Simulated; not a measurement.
## LaOF (R-3m): the host for defect calculations

Before any defect goes in: LaOF (R-3m) at rest, and how it screens a charge.

Program: an electronic-structure code. Level of theory: plane-wave PAW DFT, PBEsol; relaxation of the host's cell and atoms; PAW set soft_1, in the first sound run; inputs show where later runs differ. Results are calculated unless marked as measured.

This is a report of a sequence of runs, with most program output left out.

## (1) The structure

The structure is trigonal, space group R-3m (No. 166). Conventional cell: a = 4.042 Å, b = 4.042 Å, c = 20.178 Å, α = 90.00°, β = 90.00°, γ = 120.00°. La has 4 O at 2.41 to 2.42 Å and 4 F at 2.58 to 2.60 Å nearest. O has 4 La at 2.41 to 2.42 Å nearest. Nearest to F lie 4 La at 2.58 to 2.60 Å. Farther neighbours and most contacts between anions are not listed.

## (2) Host cell relaxation

Cell and atoms are relaxed together, until forces and stress fall under their thresholds.

Contents of cell/input.yaml:

```yaml
crystal:
  lattice:
    - [2.0211305, 1.1669002, 6.725896]
    - [-2.0211305, 1.1669002, 6.725896]
    - [0.0, -2.3338004, 6.725896]
  atoms:
    - { symbol: La, position: [0.74190204, 0.74190204, 0.74190204] }
    - { symbol: La, position: [0.25809796, 0.25809796, 0.25809796] }
    - { symbol: O, position: [0.62270183, 0.62270183, 0.62270183] }
    - { symbol: O, position: [0.37729817, 0.37729817, 0.37729817] }
    - { symbol: F, position: [0.87065869, 0.87065869, 0.87065869] }
    - { symbol: F, position: [0.12934131, 0.12934131, 0.12934131] }
basis:
  ecutwfc: 420
  xc_grid: 2
hamiltonian:
  xc: pbesol
  pseudopotentials: { kind: paw, paw: { folder: soft_1 }, xc_functional: pbe }
kpoints:
  mp_grid: { grid: [8, 8, 8] }
scf:
  occupations: { method: fixed }
  max_iter: 100
relax:
  f_tol: 0.005
  max_steps: 60
  cell: {}
output:
  forces: true
  stress: true
checkpoint:
  write: "../cell.run"
  compress: false
  write_wavefunctions: false
  write_every: 100000
```

Run with:

```bash
> dft run input.yaml --threads 4 --pin off --max-ram 17899MiB --backend cpu --events-out ev --progress --plain --runs-dir out
```

It took 29 s on 4 threads of Arm Neoverse V1, shared host; peak memory 0.52 GiB; 1.9 min of CPU time.

Step by step:

| step | energy less that of the first step (eV) | largest force component (eV/Å) | pressure (GPa) | volume (Å³) |
| --- | --- | --- | --- | --- |
| 1 | 0.0000 | 0.1190 | -2.50 | 95.18 |
| 2 | 0.0004 | 0.1384 | 3.44 | 91.07 |
| 3 | -0.0189 | 0.0528 | -0.10 | 93.40 |
| 4 | -0.0188 | 0.0579 | 0.09 | 93.32 |
| 5 | -0.0191 | 0.0081 | 0.01 | 93.36 |
| 6 | -0.0191 | 0.0044 | 0.00 | 93.38 |
| 7 | -0.0160 | 0.0043 | -0.07 | 93.38 |
| 8 | -0.0163 | 0.0265 | 0.13 | 93.21 |
| 9 | -0.0161 | 0.0006 | 0.00 | 93.32 |
| 10* | -0.0161 | 0.0006 | 0.00 | 93.32 |

Relaxation steps marked * repeat the geometry before them on a plane-wave basis chosen anew for their cell, so energy and pressure can jump there. The log counts 2 steps on a newly chosen plane-wave basis, not all of them marked here; energy and pressure can jump at such steps. Relaxation steps 2, 4, 8 were tried and not accepted.

Forces are held to the 12 operations that the run works with; a distortion that breaks them can't arise in this run.

| conventional cell, symmetrised | before | after | change |
| --- | --- | --- | --- |
| a (Å) | 4.042 | 4.014 | -0.7 % |
| b (Å) | 4.042 | 4.014 | -0.7 % |
| c (Å) | 20.178 | 20.069 | -0.5 % |
| volume (Å³/atom) | 15.86 | 15.55 | -1.9 % |

Numbers from this step:

```yaml
pressure: 4.56e-4 GPa
```

The relaxation ends with a largest force component of 5.7e-4 eV/Å and a pressure of 0.00 GPa.

## (3) Dielectric tensors of the host

The response to a uniform electric field gives the electronic dielectric tensor.

This step: plane-wave PAW DFPT, PBEsol; dielectric tensors, Born charges and zone-centre modes of the host; PAW set soft_1.

Contents of eps/input.yaml:

```yaml
crystal:
  lattice:
    - [2.0067530946, 1.1585994394, 6.6896932345]
    - [-2.0067530946, 1.1585994394, 6.6896932345]
    - [0.0, -2.3171988788, 6.6896932345]
  atoms:
    - { symbol: La, position: [0.7417596861, 0.7417596861, 0.7417596861] }
    - { symbol: La, position: [0.2582403139, 0.2582403139, 0.2582403139] }
    - { symbol: O, position: [0.6231020917, 0.6231020917, 0.6231020917] }
    - { symbol: O, position: [0.3768979083, 0.3768979083, 0.3768979083] }
    - { symbol: F, position: [0.8710150826, 0.8710150826, 0.8710150826] }
    - { symbol: F, position: [0.1289849174, 0.1289849174, 0.1289849174] }
basis:
  ecutwfc: 420
hamiltonian:
  xc: pbesol
  pseudopotentials: { kind: paw, paw: { folder: soft_1 }, xc_functional: pbe }
kpoints:
  mp_grid: { grid: [7, 7, 7] }
scf:
  occupations: { method: fixed }
  max_iter: 100
phonons:
  method: dfpt
  dielectric: true
  rigid_motions: translations
```

Wall time 2.7 min (4 threads); peak memory 1.7 GiB; 10 min of CPU time.

Electronic dielectric tensor:

```
3.78 0.00 0.00
0.00 3.78 0.00
0.00 0.00 3.47
```

Static dielectric tensor:

```
15.02  0.00  0.00
 0.00 15.02  0.00
 0.00  0.00 13.46
```

The principal values of the electronic dielectric tensor are 3.47, 3.78 and 3.78. The principal values of the static dielectric tensor are 13.46, 15.02 and 15.02.

## (4) Defect free supercell relaxed in its symmetry

This cell, the one that will hold the defects, is built from the relaxed host. Its coarser k-points can move the atoms a little, so it is relaxed from the symmetric sites, as the reference for the test of stability.

This step: plane-wave PAW DFT, PBEsol; relaxation of the defect-free supercell in its symmetry; PAW set soft_1.

System of this step: LaOF (R-3m). It takes space group R-3m (No. 166, trigonal). The conventional cell has a = 4.014 Å, b = 4.014 Å, c = 20.069 Å, α = 90.00°, β = 90.00°, γ = 120.00°. Nearest to La lie 4 O at 2.38 to 2.40 Å and 4 F at 2.56 to 2.59 Å. Nearest to O lie 4 La at 2.38 to 2.40 Å. Nearest to F lie 4 La at 2.56 to 2.59 Å. Farther neighbours and most contacts between anions are not listed.

Contents of pristine.symmetric/input.yaml:

```yaml
crystal:
  lattice:
    - [-4.0135061892, 6.9515966363, 0.0]
    - [-12.0405185677, 0.0, 0.0]
    - [-2.0067530946, 1.1585994394, 6.6896932345]
  atoms:
    - { symbol: La, position: [0.129120157, 0.0860801046, 0.2252790583] }
    - { symbol: La, position: [0.370879843, 0.2472532287, 0.7747209417] }
    - { symbol: O, position: [0.1884489541, 0.1256326361, 0.869306275] }
    - { symbol: O, position: [0.3115510458, 0.2077006972, 0.130693725] }
    - { symbol: F, position: [0.0644924587, 0.0429949725, 0.6130452477] }
    - { symbol: F, position: [0.4355075413, 0.2903383609, 0.3869547523] }
    - { symbol: La, position: [0.129120157, 0.419413438, 0.2252790583] }
    - { symbol: La, position: [0.370879843, 0.580586562, 0.7747209417] }
[... 24 atom lines left out ...]
    - { symbol: O, position: [0.6884489542, 0.7922993028, 0.869306275] }
    - { symbol: O, position: [0.8115510458, 0.8743673639, 0.130693725] }
    - { symbol: F, position: [0.5644924587, 0.7096616391, 0.6130452477] }
    - { symbol: F, position: [0.9355075413, 0.9570050275, 0.3869547523] }
basis:
  ecutwfc: 420
  xc_grid: 2
hamiltonian:
  xc: pbesol
  pseudopotentials: { kind: paw, paw: { folder: soft_1 }, xc_functional: pbe }
kpoints:
  mp_grid: { grid: [1, 1, 1] }
scf:
  occupations: { method: fermi_dirac, width: 0.01 }
  max_iter: 100
  lower_state_search: "off"
output:
  forces: true
relax:
  f_tol: 0.015
  max_steps: 60
  escape_saddle: false
checkpoint:
  write: "../pristine.symmetric.run"
  compress: false
  write_wavefunctions: false
  write_every: 100000
```

The job ended after 10 s (4 threads; peak memory 0.71 GiB).

Relaxation path:

| step | energy less that of the first step (eV) | largest force component (eV/Å) |
| --- | --- | --- |
| 1 | 0.0000 | 0.1240 |
| 2 | -0.0167 | 0.0861 |
| 3 | -0.0228 | 0.0399 |
| 4 | -0.0243 | 0.0115 |
| 5 | -0.0243 | 0.0115 |

Forces are held to the 12 operations that the run works with; a distortion that breaks them can't arise in this run.

The atoms that moved most (Å):

| atom | dx | dy | dz | length |
| --- | --- | --- | --- | --- |
| La13 | 0.014 | 0.004 | -0.001 | 0.015 |
| La31 | 0.014 | 0.004 | -0.001 | 0.015 |
| La14 | -0.014 | -0.004 | 0.001 | 0.015 |
| La8 | -0.014 | -0.004 | 0.001 | 0.015 |
| La25 | 0.014 | 0.004 | -0.001 | 0.015 |
| La20 | -0.014 | -0.004 | 0.001 | 0.015 |
| La19 | 0.014 | 0.004 | -0.001 | 0.015 |
| La1 | 0.014 | 0.004 | -0.001 | 0.015 |

The relaxed structure:

```xyz
36
Lattice="-4.0135 6.9516 0.0000 -12.0405 0.0000 0.0000 -2.0068 1.1586 6.6897" Properties=species:S:1:pos:R:3 pbc="T T T"
La   -1.9927    1.1625    1.5060
La   -6.0343    3.4719    5.1837
O    -4.0048    2.3258    5.8179
O    -4.0222    2.3086    0.8717
F    -2.0052    1.1528    4.0972
F    -6.0218    3.4816    2.5925
La   -6.0062    1.1625    1.5060
La  -10.0478    3.4719    5.1837
O    -8.0183    2.3258    5.8179
O    -8.0357    2.3086    0.8717
F    -6.0187    1.1528    4.0972
F   -10.0353    3.4816    2.5925
La  -10.0197    1.1625    1.5060
La  -14.0613    3.4719    5.1837
O   -12.0318    2.3258    5.8179
O   -12.0492    2.3086    0.8717
F   -10.0322    1.1528    4.0972
F   -14.0488    3.4816    2.5925
La   -3.9995    4.6383    1.5060
La   -8.0411    6.9477    5.1837
O    -6.0116    5.8016    5.8179
O    -6.0290    5.7844    0.8717
F    -4.0120    4.6286    4.0972
F    -8.0285    6.9574    2.5925
La   -8.0130    4.6383    1.5060
La  -12.0546    6.9477    5.1837
O   -10.0251    5.8016    5.8179
O   -10.0425    5.7844    0.8717
F    -8.0255    4.6286    4.0972
F   -12.0420    6.9574    2.5925
La  -12.0265    4.6383    1.5060
La  -16.0681    6.9477    5.1837
O   -14.0386    5.8016    5.8179
O   -14.0560    5.7844    0.8717
F   -12.0390    4.6286    4.0972
F   -16.0555    6.9574    2.5925
```

The relaxation ends 0.7 meV an atom lower, with a largest force component of 0.012 eV/Å.

## (5) Defect free supercell relaxed from displaced atoms

This step: plane-wave PAW DFT, PBEsol; relaxation of the defect-free supercell from random displacements, a test of the host's stability; PAW set soft_1.

pristine.rattled/input.yaml, as its differences from pristine.symmetric/input.yaml of step 4:

```diff
@@ -58,6 +58,6 @@
   f_tol: 0.015
-  max_steps: 60
-  escape_saddle: false
+  max_steps: 120
+  random_displacement: { amplitude: 0.06, seed: 4882 }
 checkpoint:
-  write: "../pristine.symmetric.run"
+  write: "../pristine.rattled.run"
   compress: false
```

Elapsed: 23 s, on 4 threads; peak memory 0.72 GiB; 84 s of CPU time.

The steps of the relaxation:

| step | energy less that of the first step (eV) | largest force component (eV/Å) |
| --- | --- | --- |
| 1 | 0.0000 | 1.3121 |
| 2 | 0.7094 | 2.0067 |
| 3 | -0.5570 | 0.1900 |
| 4 | -0.5310 | 0.2440 |
| 5 | -0.5762 | 0.0254 |
| 6 | -0.5771 | 0.0172 |
| 7 | -0.5770 | 0.0162 |
| 8 | -0.5772 | 0.0044 |

Relaxation steps 2, 4, 7 were tried and not accepted.

The atoms that moved most (Å, from the sites as typed, ahead of the random displacement, the mean shift of all atoms taken out):

| atom | dx | dy | dz | length |
| --- | --- | --- | --- | --- |
| La20 | -0.016 | -0.004 | 0.001 | 0.017 |
| La7 | 0.016 | 0.005 | -0.001 | 0.017 |
| La32 | -0.016 | -0.005 | 0.001 | 0.017 |
| La25 | 0.016 | 0.005 | -0.001 | 0.017 |
| La31 | 0.016 | 0.004 | -0.001 | 0.017 |
| La14 | -0.016 | -0.004 | 0.001 | 0.017 |
| La26 | -0.016 | -0.004 | 0.001 | 0.016 |
| La13 | 0.016 | 0.005 | -0.001 | 0.016 |

Final coordinates:

```xyz
36
Lattice="-4.0135 6.9516 0.0000 -12.0405 0.0000 0.0000 -2.0068 1.1586 6.6897" Properties=species:S:1:pos:R:3 pbc="T T T"
La   -1.9947    1.1685    1.5125
La   -6.0397    3.4767    5.1905
O    -4.0085    2.3317    5.8232
O    -4.0251    2.3132    0.8785
F    -2.0068    1.1592    4.1035
F    -6.0254    3.4858    2.5988
La   -6.0080    1.1689    1.5126
La  -10.0532    3.4769    5.1904
O    -8.0224    2.3322    5.8247
O    -8.0389    2.3138    0.8792
F    -6.0224    1.1600    4.1041
F   -10.0401    3.4850    2.5988
La  -10.0217    1.1686    1.5125
La  -14.0669    3.4770    5.1902
O   -12.0359    2.3322    5.8250
O   -12.0535    2.3135    0.8791
F   -10.0354    1.1600    4.1048
F   -14.0542    3.4863    2.5999
La   -4.0015    4.6445    1.5122
La   -8.0468    6.9526    5.1903
O    -6.0162    5.8080    5.8245
O    -6.0328    5.7896    0.8793
F    -4.0155    4.6363    4.1051
F    -8.0334    6.9619    2.5998
La   -8.0147    4.6444    1.5126
La  -12.0600    6.9528    5.1905
O   -10.0287    5.8078    5.8240
O   -10.0457    5.7892    0.8792
F    -8.0283    4.6348    4.1033
F   -12.0472    6.9615    2.5990
La  -12.0282    4.6444    1.5128
La  -16.0737    6.9525    5.1904
O   -14.0418    5.8075    5.8239
O   -14.0589    5.7886    0.8780
F   -12.0413    4.6352    4.1039
F   -16.0589    6.9610    2.5982
```

The relaxation ends 16 meV an atom lower than the displaced start, with a largest force component of 0.0044 eV/Å.

## (6) Host on a dense mesh

This step: plane-wave PAW DFT, PBEsol; single point of the defect-free host, a test of the k-point sampling; PAW set soft_1.

System of this step: LaOF (R-3m). The structure is trigonal, space group R-3m (No. 166). Conventional cell: a = 4.014 Å, b = 4.014 Å, c = 20.069 Å, α = 90.00°, β = 90.00°, γ = 120.00°. La has 4 O at 2.38 to 2.40 Å and 4 F at 2.56 to 2.59 Å nearest. O has 4 La at 2.38 to 2.40 Å nearest. Nearest to F lie 4 La at 2.56 to 2.59 Å. Farther neighbours and most contacts between anions are not listed.

dense/input.yaml, as its differences from eps/input.yaml of step 3:

```diff
@@ -14,2 +14,3 @@
   ecutwfc: 420
+  xc_grid: 2
 hamiltonian:
@@ -18,9 +19,11 @@
 kpoints:
-  mp_grid: { grid: [7, 7, 7] }
+  mp_grid: { grid: [8, 8, 8] }
 scf:
-  occupations: { method: fixed }
+  occupations: { method: fermi_dirac, width: 0.01 }
   max_iter: 100
-phonons:
-  method: dfpt
-  dielectric: true
-  rigid_motions: translations
+  lower_state_search: "off"
+checkpoint:
+  write: "../dense.run"
+  compress: false
+  write_wavefunctions: false
+  write_every: 100000
```

Run time: 4.5 s. Hardware: 4 threads; peak memory 0.48 GiB.

## (7) Defect free supercell at the zone centre

The supercell is run at the zone centre, to see how far that sampling misses the dense mesh.

System of this step: LaOF (R-3m). The structure is trigonal, space group R-3m (No. 166). The conventional cell has a = 4.014 Å, b = 4.014 Å, c = 20.069 Å, α = 90.00°, β = 90.00°, γ = 120.00°. La has 4 O at 2.38 to 2.40 Å and 4 F at 2.56 to 2.59 Å nearest. Nearest to O lie 4 La at 2.38 to 2.40 Å. F has 4 La at 2.56 to 2.59 Å nearest. Farther neighbours and most contacts between anions are not listed.

pristine.sampling_gamma/input.yaml, as its differences from pristine.rattled/input.yaml of step 5:

```diff
@@ -54,10 +54,4 @@
   lower_state_search: "off"
-output:
-  forces: true
-relax:
-  f_tol: 0.015
-  max_steps: 120
-  random_displacement: { amplitude: 0.06, seed: 4882 }
 checkpoint:
-  write: "../pristine.rattled.run"
+  write: "../pristine.sampling_gamma.run"
   compress: false
```

The job ended after 4.2 s (4 threads; peak memory 0.7 GiB).

## (8) Defect free supercell at the quarter point

The supercell is run at one point off the zone centre, to see how far that sampling misses the dense mesh.

pristine.sampling_quarter/input.yaml, as its differences from pristine.sampling_gamma/input.yaml of step 7:

```diff
@@ -49,3 +49,3 @@
 kpoints:
-  mp_grid: { grid: [1, 1, 1] }
+  mp_grid: { grid: [1, 1, 1], shift: [0.25, 0.25, 0.25] }
 scf:
@@ -55,3 +55,3 @@
 checkpoint:
-  write: "../pristine.sampling_gamma.run"
+  write: "../pristine.sampling_quarter.run"
   compress: false
```

It took 4 s on 4 threads; peak memory 0.93 GiB; 14 s of CPU time.

## (9) Summary of results

```yaml
primitive_cell_vectors_lengths: 7.080, 7.080, 7.080 Å
electronic_dielectric_constant: principal values (3.47, 3.78, 3.78)
static_dielectric_constant: principal values (13.46, 15.02, 15.02)
gap_on_the_k_mesh_of_the_response_run_pbesol: 4.34 eV
supercell_relaxed_in_its_symmetry_less_the_displaced_and_relaxed_one: 0.000 eV
energy_an_atom_at_the_zone_centre_alone_less_that_on_the_dense_mesh: 0.023 eV
energy_an_atom_at_one_point_at_less_that_on_the_dense_mesh: 0.001 eV
```

**Reading.** Step 4: First to last step the energy falls by 0.024 eV; the largest move, 0.015 Å, is that of La13 and 11 other atoms alike. Step 5: The energy fell by 0.577 eV from the randomly displaced start; against the sites as typed, La20 ends farthest off, by 0.02 Å, once the mean shift is taken out. The displaced cell ends within 0.01 eV of the symmetric one relaxed in its symmetry, so no lower structure shows in this supercell. The k-mesh can miss the band edges, so this gap is an upper bound at this level. All at zero temperature.

[Logs are printed without paths, hosts, clocks, repeated set-up lines and the standing remarks that a program may print on its own settings, such as how far it seeks lower states.]

[Hosts, paths, dates, database ids (printed as entryN), source tags and the programs' standing remarks are cut or masked in the printed files.]

[Runs of the host that timed out are not shown.]

[For some hosts the program warned that the k-mesh of the response run may be too coarse for force constants and the static dielectric constant; such warnings are not always shown.]
